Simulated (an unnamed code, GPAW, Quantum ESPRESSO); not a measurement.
# Bands by layer and vacuum level of monolayer ZrSeS, part 9 of 9

Aim: the bands that angle-resolved photoemission would see on monolayer ZrSeS, and the vacuum level.

unnamed code, Quantum ESPRESSO 7.5 and GPAW 26.7.0; DFT, LDA, plane-wave PAW, default files, scalar-relativistic (the session's first sound run).

So far. Step 2 (The crystal that the slab is cut from): At this lattice the functional leaves a pressure of -4.4 GPa, which narrows the bands against the functional's own equilibrium. Step 4 (Bands by layer): The largest force component on a free atom is 0.107 eV/Å. The relaxation held a dispersion term that this run leaves out, so the two needn't agree; the term doesn't enter the levels.

### Step 11. GPAW with atomic orbitals

This step: DFT, LDA, PAW datasets of GPAW, numerical atomic orbitals (LCAO), scalar-relativistic (GPAW 26.7.0).

An atomic-orbital basis pays off in large cells; this run shows what it costs in accuracy.

run.py

```python
import json
import numpy as np
from ase import Atoms
from ase.parallel import paropen
from gpaw import GPAW, PW, FermiDirac, Mixer, MixerDif, setup_paths

atoms = Atoms(['S', 'Zr', 'Se'],
              cell=[[3.750024, 0.0, 0.0], [-1.875012, 3.247616, 0.0], [0.0, 0.0, 17.997288]],
              scaled_positions=[[0.333333, 0.666667, 0.580424], [0.0, -0.0, 0.50668], [0.666667, 0.333333, 0.419396]],
              pbc=(True, True, False))
params = dict(mode='lcao',
              xc='LDA',
              kpts={'size': (12, 12, 1), 'gamma': True},
              occupations=FermiDirac(0.02),
              nbands=-8,
              maxiter=200,
              txt='gs.txt',
              basis='dzp',
              h=0.2,
              mixer=Mixer(0.05, 8, 80),
              poissonsolver={'dipolelayer': 'xy'})
atoms.calc = calc = GPAW(**params)
atoms.get_potential_energy()
ef = calc.get_fermi_level()
nk, ns = len(calc.get_ibz_k_points()), calc.get_number_of_spins()
out = dict(free=atoms.get_potential_energy(force_consistent=True), ef=ef, nel=calc.get_number_of_electrons(), cell=atoms.cell[:], frac=atoms.get_scaled_positions(wrap=False),
           eig=[[calc.get_eigenvalues(k, s) for k in range(nk)] for s in range(ns)], forces=atoms.get_forces(apply_constraint=False))
out['v'] = calc.get_electrostatic_potential().mean(axis=(0, 1))
out['site_potential'] = calc.get_atomic_electrostatic_potentials()
dos = calc.dos(shift_fermi_level=False)
e = ef + np.arange(-30, 12, 0.05)
out['e'], out['dos'] = e - ef, dos.raw_dos(e, width=0.12)
kpts = [[0.333333, 0.333333, 0.0], [0.316667, 0.316667, 0.0], [0.3, 0.3, 0.0], [0.283333, 0.283333, 0.0], ..., [0.35, 0.3, 0.0]]  # list cut here
bands = calc.fixed_density(kpts=kpts, symmetry='off', txt='bands.txt')
out['band_e'] = [[bands.get_eigenvalues(k, s) for k in range(len(kpts))] for s in range(ns)]
bands.write('bands.gpw', mode='all')
with paropen('out.json', 'w') as f:
    json.dump(out, f, default=lambda a: a.tolist())
```

Launch:

```bash
OMP_NUM_THREADS=1 mpirun -n 4 gpaw python run.py > run.log
```

Numbers of over 12 decimals in the logs are rounded to 6 here.

Log:

```text
__  _  _
 | _ |_)|_||  |
 |__||  | ||/\| - 26.7.0

units:  Angstrom and eV
cores:  4
OpenMP: True

Versions:

Paths:

Git-hashes:

OMP_NUM_THREADS: 1

Environment variables:
  GPAW_CPUPY:          False
  GPAW_DEBUG:          False
  GPAW_MPI_BACKEND:    cgpaw
  GPAW_MPI_OPTIONS:    None
  GPAW_NO_C_EXTENSION: False
  GPAW_NO_GPU_MPI:     False
  GPAW_TRACE:          False
  GPAW_USE_GPUS:       False

Input parameters:
  mode=LCAO(),
  basis={'default': 'dzp'},
  h=0.2,
  kpts=MonkhorstPack(size=(12, 12, 1), gamma=True),
  maxiter=200,
  mixer=Pulay(name='pulay', nmaxold=8, beta=0.05, weight=80, sigma=0.015, g_ss=None),
  nbands=-8,
  occupations=Occupations(name='fermi-dirac', width=0.02, fixmagmom=False),
  poissonsolver=PoissonSolver(dipolelayer='xy'),
  xc=XC(name='LDA')

        S

       Zr
            Se

Atoms  # Å, Bohr magnetons
|   | symbol |         x |        y |         z |    initial magnetic moments |
|---|--------|-----------|----------|-----------|-----------------------------|
| 0 |      S | -0.000002 | 2.165078 | 10.446058 | ( 0.0000,  0.0000,  0.0000) |
| 1 |     Zr |  0.000000 | 0.000000 |  9.118866 | ( 0.0000,  0.0000,  0.0000) |
| 2 |     Se |  1.875014 | 1.082538 |  7.547991 | ( 0.0000,  0.0000,  0.0000) |

Unit cell  # Å
| periodic |         x |        y |         z |   lengths |     angles |
|----------|-----------|----------|-----------|-----------|------------|
|      yes |  3.750024 | 0.000000 |  0.000000 |  3.750024 |  90.000000 |
|      yes | -1.875012 | 3.247616 |  0.000000 |  3.750024 |  90.000000 |
|       no |  0.000000 | 0.000000 | 17.997288 | 17.997288 | 120.000000 |

Number of symmetries: 1
Symmetry operations  # r_c * U_cc + t_c -> r_c
|   | kind |            matrix            |
|---|------|------------------------------|
| 0 |  E   |  1, 0, 0,  0, 1, 0,  0, 0, 1 |

BZ-sampling:
  Number of BZ points: 144
  Number of IBZ points: 74

  Monkhorst-Pack size: [12, 12, 1]
  Monkhorst-Pack shift: [0.041667, 0.041667, 0.0]

K-points  # in reciprocal-cell coordinates
|     |                                coordinates |     weight |
|-----|--------------------------------------------|------------|
|   0 | ( -0.00000000,  -0.00000000,   0.00000000) | 0.00694444 |
|   1 | ( -0.00000000,   0.08333333,   0.00000000) | 0.01388889 |
|   2 | ( -0.00000000,   0.16666667,   0.00000000) | 0.01388889 |
|   3 | ( -0.00000000,   0.25000000,   0.00000000) | 0.01388889 |
|   4 | ( -0.00000000,   0.33333333,   0.00000000) | 0.01388889 |
|   5 | ( -0.00000000,   0.41666667,   0.00000000) | 0.01388889 |
|   6 | ( -0.00000000,   0.50000000,   0.00000000) | 0.00694444 |
|   7 | (  0.08333333,  -0.41666667,   0.00000000) | 0.01388889 |
|   8 | (  0.08333333,  -0.33333333,   0.00000000) | 0.01388889 |
|   9 | (  0.08333333,  -0.25000000,   0.00000000) | 0.01388889 |
| ... |                                            |            |
[...]
basis functions: 55
Spin-components: 1 (collinear spins)
Bands:           20
Projectors:      16
Spin-degeneracy: 2
Datatype:        <class 'complex'>

  Storage: CPU
  Wave functions: 1_302_400 bytes (325_600 per core)

Parallelization:
  kpt:    4
  domain: 1
  band:   1

Density:
  Valence electrons: 24.0
  Components: 1
  Grid points: [16 16 88]
  Charge: 0.0  # |e|

Potential:
  Grid points: [16 16 88]

species:
  S:
    name:    Sulfur
    Z:       16.0
    valence: 6
    core:    10
    charge:  0.0  # [|e|]
    file:    S.LDA.gz
    compensation charges:
      type: gauss
      rc: 0.24  # [Å]
      lmax: 2
    cutoffs:
      filter: 1.77  # [Å]
      core: 1.66  # [Å]
    projectors
    | kind |    occ | energy [eV] | rcut [Å] |
    |------|--------|-------------|----------|
    |   3s |  2.000 |     -17.278 |    0.974 |
    |   3p |  4.000 |      -7.106 |    0.979 |
    |    s |        |       9.933 |    0.974 |
    |    p |        |      20.105 |    0.979 |
    |    d |        |       0.000 |    0.900 |

    LCAO basis set for S:
      Name: dzp
      File: S.dzp.basis.gz
      Number of radial functions: 5
      Number of spherical harmonics: 13
        l=0, rc=5.5156 Bohr: 3s-sz confined orbital
        l=1, rc=6.9375 Bohr: 3p-sz confined orbital
        l=0, rc=3.0469 Bohr: 3s-dz split-valence wave
        l=1, rc=3.9375 Bohr: 3p-dz split-valence wave
        l=2, rc=6.9375 Bohr: d-type Gaussian polarization
      Number of RI-basis functions 0

  Zr:
    name:    Zirconium
    Z:       40.0
    valence: 12
    core:    28
    charge:  0.0  # [|e|]
    file:    Zr.LDA.gz
    compensation charges:
      type: gauss
      rc: 0.40  # [Å]
      lmax: 2
    cutoffs:
      filter: 2.39  # [Å]
      core: 1.59  # [Å]
    projectors
    | kind |    occ | energy [eV] | rcut [Å] |
    |------|--------|-------------|----------|
    |   4s |  2.000 |     -54.491 |    1.323 |
    |   5s |  2.000 |      -4.587 |    1.323 |
    |   4p |  6.000 |     -32.510 |    1.334 |
    |   5p |  0.000 |      -1.548 |    1.334 |
    |   4d |  2.000 |      -3.736 |    1.244 |
    |    d |        |      23.475 |    1.244 |

    LCAO basis set for Zr:
      Name: dzp
      File: Zr.dzp.basis.gz
      Number of radial functions: 11
      Number of spherical harmonics: 29
[...]
l=2, rc=6.9375 Bohr: d-type Gaussian polarization
      Number of RI-basis functions 0

  Zr:
    name:    Zirconium
    Z:       40.0
    valence: 12
    core:    28
    charge:  0.0  # [|e|]
    file:    Zr.LDA.gz
    compensation charges:
      type: gauss
      rc: 0.40  # [Å]
      lmax: 2
    cutoffs:
      filter: 2.39  # [Å]
      core: 1.59  # [Å]
    projectors
    | kind |    occ | energy [eV] | rcut [Å] |
    |------|--------|-------------|----------|
    |   4s |  2.000 |     -54.491 |    1.323 |
    |   5s |  2.000 |      -4.587 |    1.323 |
    |   4p |  6.000 |     -32.510 |    1.334 |
    |   5p |  0.000 |      -1.548 |    1.334 |
    |   4d |  2.000 |      -3.736 |    1.244 |
    |    d |        |      23.475 |    1.244 |

    LCAO basis set for Zr:
      Name: dzp
      File: Zr.dzp.basis.gz
      Number of radial functions: 11
      Number of spherical harmonics: 29
        l=0, rc=3.8594 Bohr: 4s-sz confined orbital
        l=0, rc=10.2031 Bohr: 5s-sz confined orbital
        l=1, rc=4.4531 Bohr: 4p-sz confined orbital
        l=1, rc=13.3594 Bohr: 5p-sz confined orbital
        l=2, rc=7.9062 Bohr: 4d-sz confined orbital
        l=0, rc=2.2969 Bohr: 4s-dz split-valence wave
        l=0, rc=6.2344 Bohr: 5s-dz split-valence wave
        l=1, rc=2.7344 Bohr: 4p-dz split-valence wave
        l=1, rc=8.3594 Bohr: 5p-dz split-valence wave
        l=2, rc=4.6250 Bohr: 4d-dz split-valence wave
        l=1, rc=10.2031 Bohr: p-type Gaussian polarization
      Number of RI-basis functions 0

  Se:
    name:    Selenium
    Z:       34.0
    valence: 6
    core:    28
    charge:  0.0  # [|e|]
    file:    Se.LDA.gz
    compensation charges:
      type: gauss
      rc: 0.27  # [Å]
      lmax: 2
    cutoffs:
      filter: 1.77  # [Å]
      core: 2.67  # [Å]
    projectors
    | kind |    occ | energy [eV] | rcut [Å] |
    |------|--------|-------------|----------|
    |   4s |  2.000 |     -17.472 |    0.847 |
    |   4p |  4.000 |      -6.656 |    1.005 |
    |    s |        |       9.739 |    0.847 |
    |    p |        |      20.555 |    1.005 |
    |    d |        |       0.000 |    0.847 |

    LCAO basis set for Se:
      Name: dzp
      File: Se.dzp.basis.gz
      Number of radial functions: 5
      Number of spherical harmonics: 13
        l=0, rc=5.7344 Bohr: 4s-sz confined orbital
        l=1, rc=7.2656 Bohr: 4p-sz confined orbital
        l=0, rc=3.1875 Bohr: 4s-dz split-valence wave
        l=1, rc=4.2188 Bohr: 4p-dz split-valence wave
        l=2, rc=7.2656 Bohr: d-type Gaussian polarization
      Number of RI-basis functions 0

Reference energy: -174628.320279  # eV

eigensolver:
  <gpaw.new.lcao.eigensolver.LCAOEigensolver object at 0x7c1708cb260>
density mixing:
  Pulay-Mixer
  Linear mixing parameters: 0.05
  Old densities: 8
  Fourier metric: weight=80, sigma=0.015

occupation numbers:
  Fermi-Dirac:
    width: 0.0200  # eV

FastPoissonSolver using
    Stencil: 8*3+1=25 point O(h^6) finite-difference Laplacian
    FFT axes: [np.int64(0), np.int64(1)]
    FST axes: [np.int64(2)]

Dipole correction along z-axis
xc functional:
  name: None
interpolation: tri-quintic # 5. degree polynomial

convergence criteria:
- Maximum [total energy] change in last 3 cyles: 0.0005 eV / valence electron
- Maximum integral of absolute [dens]ity change: 0.0001 electrons / valence electron
- Maximum integral of absolute [eigenst]ate change: 4e-08 eV^2 / valence electron
maximum number of iterations: 200

SCF iterations
|iter     |      energy | eigst |  dens |
|---------|-------------|-------|-------|
|iter:   1|  -20.741327 |      c|       |
|iter:   2|  -20.640220 |      c| -1.21 |
|iter:   3|  -20.460103 |      c| -1.27 |
|iter:   4|  -20.419102 |      c| -1.43 |
|iter:   5|  -20.453283 |      c| -1.56 |
|iter:   6|  -20.398815 |      c| -1.59 |
|iter:   7|  -20.393717 |      c| -1.84 |
|iter:   8|  -20.384979 |      c| -2.06 |
|iter:   9|  -20.386978c|      c| -2.85 |
|iter:  10|  -20.384688c|      c| -2.39 |
|iter:  11|  -20.384673c|      c| -3.39 |
|iter:  12|  -20.384669c|      c| -3.74 |
|iter:  13|  -20.384669c|      c| -4.33c|

Converged in 13 steps
Energy contributions relative to reference atoms: (reference = -174628.320279)

Energy contributions:
  Kinetic:          27.243825
  Coulomb:         -28.761844
  Zero:              0.092868
  External:          0.000000
  Xc:              -18.959519
  Entropy:          -0.000000
  Spinorbit:         0.000000
  ----------------------------
  Free energy:     -20.384669
  Extrapolated:    -20.384669

dipole moment: (-6.359455, -12.118112, 0.004080)  # |e|*Ang

Fermi level: -5.724
Eigenvalues  # (at kpt = [-0.000, -0.000, 0.000])
| band index |      eig [eV] | occ [0-2] |
|------------|---------------|-----------|
|          0 |       -55.230 |     2.000 |
|        ... |               |           |
|          4 |       -19.064 |     2.000 |
|          5 |       -17.894 |     2.000 |
|          6 |       -10.181 |     2.000 |
|          7 |        -9.251 |     2.000 |
|          8 |        -9.251 |     2.000 |
|          9 |        -7.092 |     2.000 |
|         10 |        -6.090 |     2.000 |
|         11 |        -6.090 |     2.000 |
|         12 |        -5.008 |     0.000 |
|         13 |        -5.007 |     0.000 |
|         14 |        -3.894 |     0.000 |
|         15 |        -1.049 |     0.000 |
|         16 |        -1.048 |     0.000 |
|         17 |        -0.477 |     0.000 |
|         18 |         0.161 |     0.000 |
|         19 |         0.985 |     0.000 |

Gap: 0.766 eV
Transition (v -> c):
  (s=0, k=0, n=11, [-0.00, -0.00, 0.00]) -> (s=0, k=73, n=12, [0.50, 0.50, 0.00])
Direct/indirect transitions are different
Direct gap: 1.082 eV
Transition at: (s=0, k=0, n=11, [-0.00, -0.00, 0.00])
vacuum-level: 0.000  # V
Workfunctions: 5.693, 5.754 eV (top, bottom)

Forces  # eV/Ang
|        x |        y |        z |
|----------|----------|----------|
|  0.00044 | -0.00026 |  0.32770 |  # S    0
| -0.00059 |  0.00033 |  0.02224 |  # Zr   1
|  0.00025 | -0.00012 | -0.31788 |  # Se   2

```

Numbers from this step:

* free energy: -20.38 eV
* Fermi energy: -5.724 eV
* gap on the k-mesh: 0.7658 eV
* ionisation potential, upper face: 6.060 eV
* upper vacuum level less the lowest empty level (Kohn–Sham affinity): 5.294 eV
* ionisation potential, lower face: 6.120 eV

A(k,E), total over k along the path and E. Zero: valence-band maximum.

Ten even steps from '0' (0.02 eV⁻¹) to '9' (2.63 eV⁻¹), each cell a mean:
```
223444676531113444421000001221
000111111100000122100000000000
222223321100000111233333322222
777654344432123455677777778777
444555543334443454321111112344
344445567874346632111000013443
000011111247875444444333442100
000000000112321111111222100000
000000111238884221100000000000
000013446895349986542111100000
112443245543444534578877743211
775334434210001242112233466677
999875542100000124323444457999
235676544333333345898888876632
876557877777777766666555555578
877666556654445566543111112478
112211101112221111123433344321
000000000000000000000122211000
000000000000000000000000000000
000000000000000000000000000000
000000000000000000000000000000
000000000000000000000000000000
```
Columns: k along the path (Å⁻¹) from 0 to 2.64; rows upwards: E (eV) from -7.33 to 4.47.

Peaks of A(k,E) at the labelled points: for each region the eleven nearest the zero at most, each over 6 % of that point's highest, and the highest may be left out; weight and spread sum the levels within three half widths or 0.3 eV, so near peaks share levels. Peaks of the spectral function, the first 40 of 67 rows:

```csv
point,weight on,E (eV),A (1/eV),weight near the peak,rms spread of levels (eV)
K,total,-3.55,3.785,3,0.133
K,total,-1.99,4.097,3,0.093
K,total,1.75,1.796,1,0
K,total,2.49,2.171,2,0.17
K,total,2.77,2.127,2,0.17
K,top,-3.77,1.332,1.119,0.129
K,top,-2.09,1.1,0.843,0.107
K,top,1.75,0.336,0.192,0
K,top,2.49,0.293,0.278,0.168
K,top,2.77,0.321,0.278,0.168
K,middle,-3.53,0.587,0.438,0.129
K,middle,-2.01,0.794,0.55,0.075
K,middle,1.75,0.858,0.482,0
K,middle,2.49,1.049,0.954,0.169
K,middle,2.77,0.987,0.954,0.169
K,bottom,-3.51,1.176,0.737,0.036
K,bottom,-1.95,1.625,1.094,0.066
K,bottom,1.75,0.15,0.072,0
K,bottom,2.49,0.317,0.305,0.169
K,bottom,2.77,0.333,0.305,0.169
Γ,total,-4.09,1.755,1,0
Γ,total,-3.15,3.287,2,0
Γ,total,-0.99,1.788,1,0
Γ,total,0.01,3.384,2,0
Γ,total,1.09,3.373,2,0
Γ,total,2.19,1.752,1,0
Γ,top,-4.09,0.559,0.318,0
Γ,top,-3.15,1.123,0.687,0
Γ,top,-0.99,0.435,0.24,0
Γ,top,0.01,0.924,0.554,0
Γ,top,1.09,0.515,0.288,0
Γ,top,2.19,0.561,0.332,0
Γ,middle,-4.09,0.592,0.344,0
Γ,middle,-3.15,0.947,0.576,0
Γ,middle,-0.99,0.293,0.163,0
Γ,middle,0.01,0.264,0.124,0
Γ,middle,1.09,1.468,0.908,0
Γ,middle,2.19,0.323,0.168,0
Γ,bottom,-4.09,0.335,0.197,0
Γ,bottom,-3.15,0.358,0.208,0
```

From the valence-band maximum. Table of planar mean, electrostatic potential by z:

```csv
z (Å),"planar mean, electrostatic potential (eV)"
0.0,6.09
0.5,6.12
1.0,6.12
1.5,6.12
2.0,6.12
2.5,6.12
3.0,6.12
3.5,6.12
4.0,6.12
4.5,6.12
5.0,6.11
5.5,6.07
6.0,5.79
6.5,4.36
7.0,-1.67
7.5,-13.9
8.0,-7.04
8.5,-6.49
9.0,-15.3
9.5,-11.3
10.0,-7.79
10.5,-12.4
11.0,-0.490
11.5,4.64
12.0,5.80
12.5,6.02
13.0,6.05
13.5,6.06
14.0,6.06
14.5,6.06
15.0,6.06
15.5,6.06
16.0,6.06
16.5,6.06
17.0,6.06
17.5,6.06
```

The DOS has structure finer than the step of the table below, so its rows give means over 0.5 eV, whole bins alone (the curve runs from -14.2 to 5.92 eV). Peaks (eV: height): -11.88: 7.92, -3.48: 5.36, -2.88: 5.29, -2.48: 4.39, -1.38: 4.34, 2.82: 6.87, 4.62: 3.72.

DOS against E, zero at the valence-band maximum; means over each step:

```csv
E (eV),DOS (states/eV/cell)
-13.5,1.5e-4
-13.0,0.347
-12.5,1.13
-12.0,5.11
-11.5,1.42
-11.0,0
-10.5,0
-10.0,0
-9.5,0
-9.0,0
-8.5,0
-8.0,0
-7.5,0
-7.0,0
-6.5,0
-6.0,0
-5.5,0
-5.0,0.0417
-4.5,1.07
-4.0,2.46
-3.5,4.03
-3.0,3.90
-2.5,3.38
-2.0,2.07
-1.5,2.86
-1.0,2.47
-0.5,1.59
0.0,0.122
0.5,0.101
1.0,1.73
1.5,2.34
2.0,1.20
2.5,3.95
3.0,2.67
3.5,2.0e-4
4.0,0.859
4.5,2.92
5.0,2.39
5.5,1.87
```

Levels are drawn here with a half width of 0.2 eV, so heights of A(k,E) don't compare between steps with other widths.

### Step 12. Cross-check between programs

Same cell, functional and SCF mesh; potentials, basis and cutoffs are each program's own. Levels count from each run's own zero. The LCAO run uses a double-zeta polarised basis, which isn't converged: its levels can miss those of plane waves by tenths of an eV or more, filled ones included.

```csv
quantity,unnamed code,QE,GPAW,GPAW LCAO
"ionisation potential, upper face (eV)",6.07,6.08,6.08,6.06
level at K (eV),-2.05,-2.05,-2.04,-1.98
level at K (eV),-1.89,-1.89,-1.88,-1.90
level at K (eV),-1.80,-1.81,-1.80,-1.90
level at K (eV),1.82,1.82,1.82,1.74
level at Γ (eV),-1.00,-1.00,-1.00,-1.00
level at Γ (eV),0.00,0.00,0.00,0.00
level at Γ (eV),1.21,1.21,1.21,1.08
level at Γ (eV),2.23,2.23,2.23,2.20
level at M (eV),-2.43,-2.43,-2.43,-2.53
level at M (eV),-1.33,-1.33,-1.33,-1.38
level at M (eV),-1.07,-1.07,-1.07,-1.15
level at M (eV),0.85,0.85,0.86,0.77
```

### Step 13. Outcome

```json
{
  "ionisation potential": "6.07 eV (upper face; lower face 6.18 eV)",
  "electron affinity (Kohn–Sham)": "5.22 eV (slab's lowest empty level against the upper vacuum)"
}
```

The valence top of monolayer ZrSeS lies 6.07 eV (upper face; lower face 6.18 eV) below the vacuum and the lowest empty level 5.22 eV below the vacuum of the upper face. The gap on the path is indirect, from Γ to M. The scalar-relativistic gap is 0.27 eV wider than in the crystal as given, the usual direction, since the bands that disperse along the stacking narrow in few sheets; relaxation of the sheet may add to it. At 21.2 eV the valence spectrum has its highest listed peaks within 10.2 eV at 1.2 eV (mixed, Zr 4d leading) and 2.7 eV (Zr 4d). At 1486.7 eV the valence spectrum has its highest listed peaks within 13 eV at 1.2 eV (Se 4p), 2.7 eV (mixed, Zr 4d leading) and 11.8 eV (S 3s), and the deeper Zr 4p line at 27.1 eV is higher still (without the spin–orbit splitting that a measurement shows). The shell named is the one with most of the intensity, cross sections included, not always the one with most states there. In the main run, from 1486.7 eV towards hard X-rays the Se 4s share grows by 10 points, as its cross section falls more slowly with photon energy than those of the shells it gains on. With PBEsol, the ionisation potential moves from 6.07 to 5.90 eV. The plane-wave programs agree on the ionisation potential, upper face to 0.01 eV. Over the 12 levels in this table, those of QE differ from the unnamed code's by 0.001 eV on average and 0.003 eV at most, matching each to the nearest level within 0.3 eV. Over the 12 levels in this table, those of GPAW differ from the unnamed code's by 0.003 eV on average and 0.009 eV at most, matching each to the nearest level within 0.3 eV. Over the 12 levels in this table, those of GPAW LCAO differ from the unnamed code's by 0.061 eV on average and 0.125 eV at most, matching each to the nearest level within 0.3 eV. The structure comes from a computed Materials Project entry, not from a measurement. The in-plane lattice is the parent's, not this functional's own, and band edges are sensitive to such strain. The affinity uses the Kohn–Sham gap, which is too small, so the true affinity is lower and the true ionisation potential usually higher.

[Logs are printed without paths, hosts, clocks, repeated set-up lines and the standing remarks that a program may print on its own settings, such as how far it seeks lower states.]

[Hosts, paths, dates, database ids (printed as entryN), source tags and the programs' standing remarks are cut or masked in the printed files.]

[Maps of the electrostatic potential energy from the unnamed code leave out the sawtooth potential of an applied field or a dipole correction, so their vacuum need not be flat; work functions include it.]
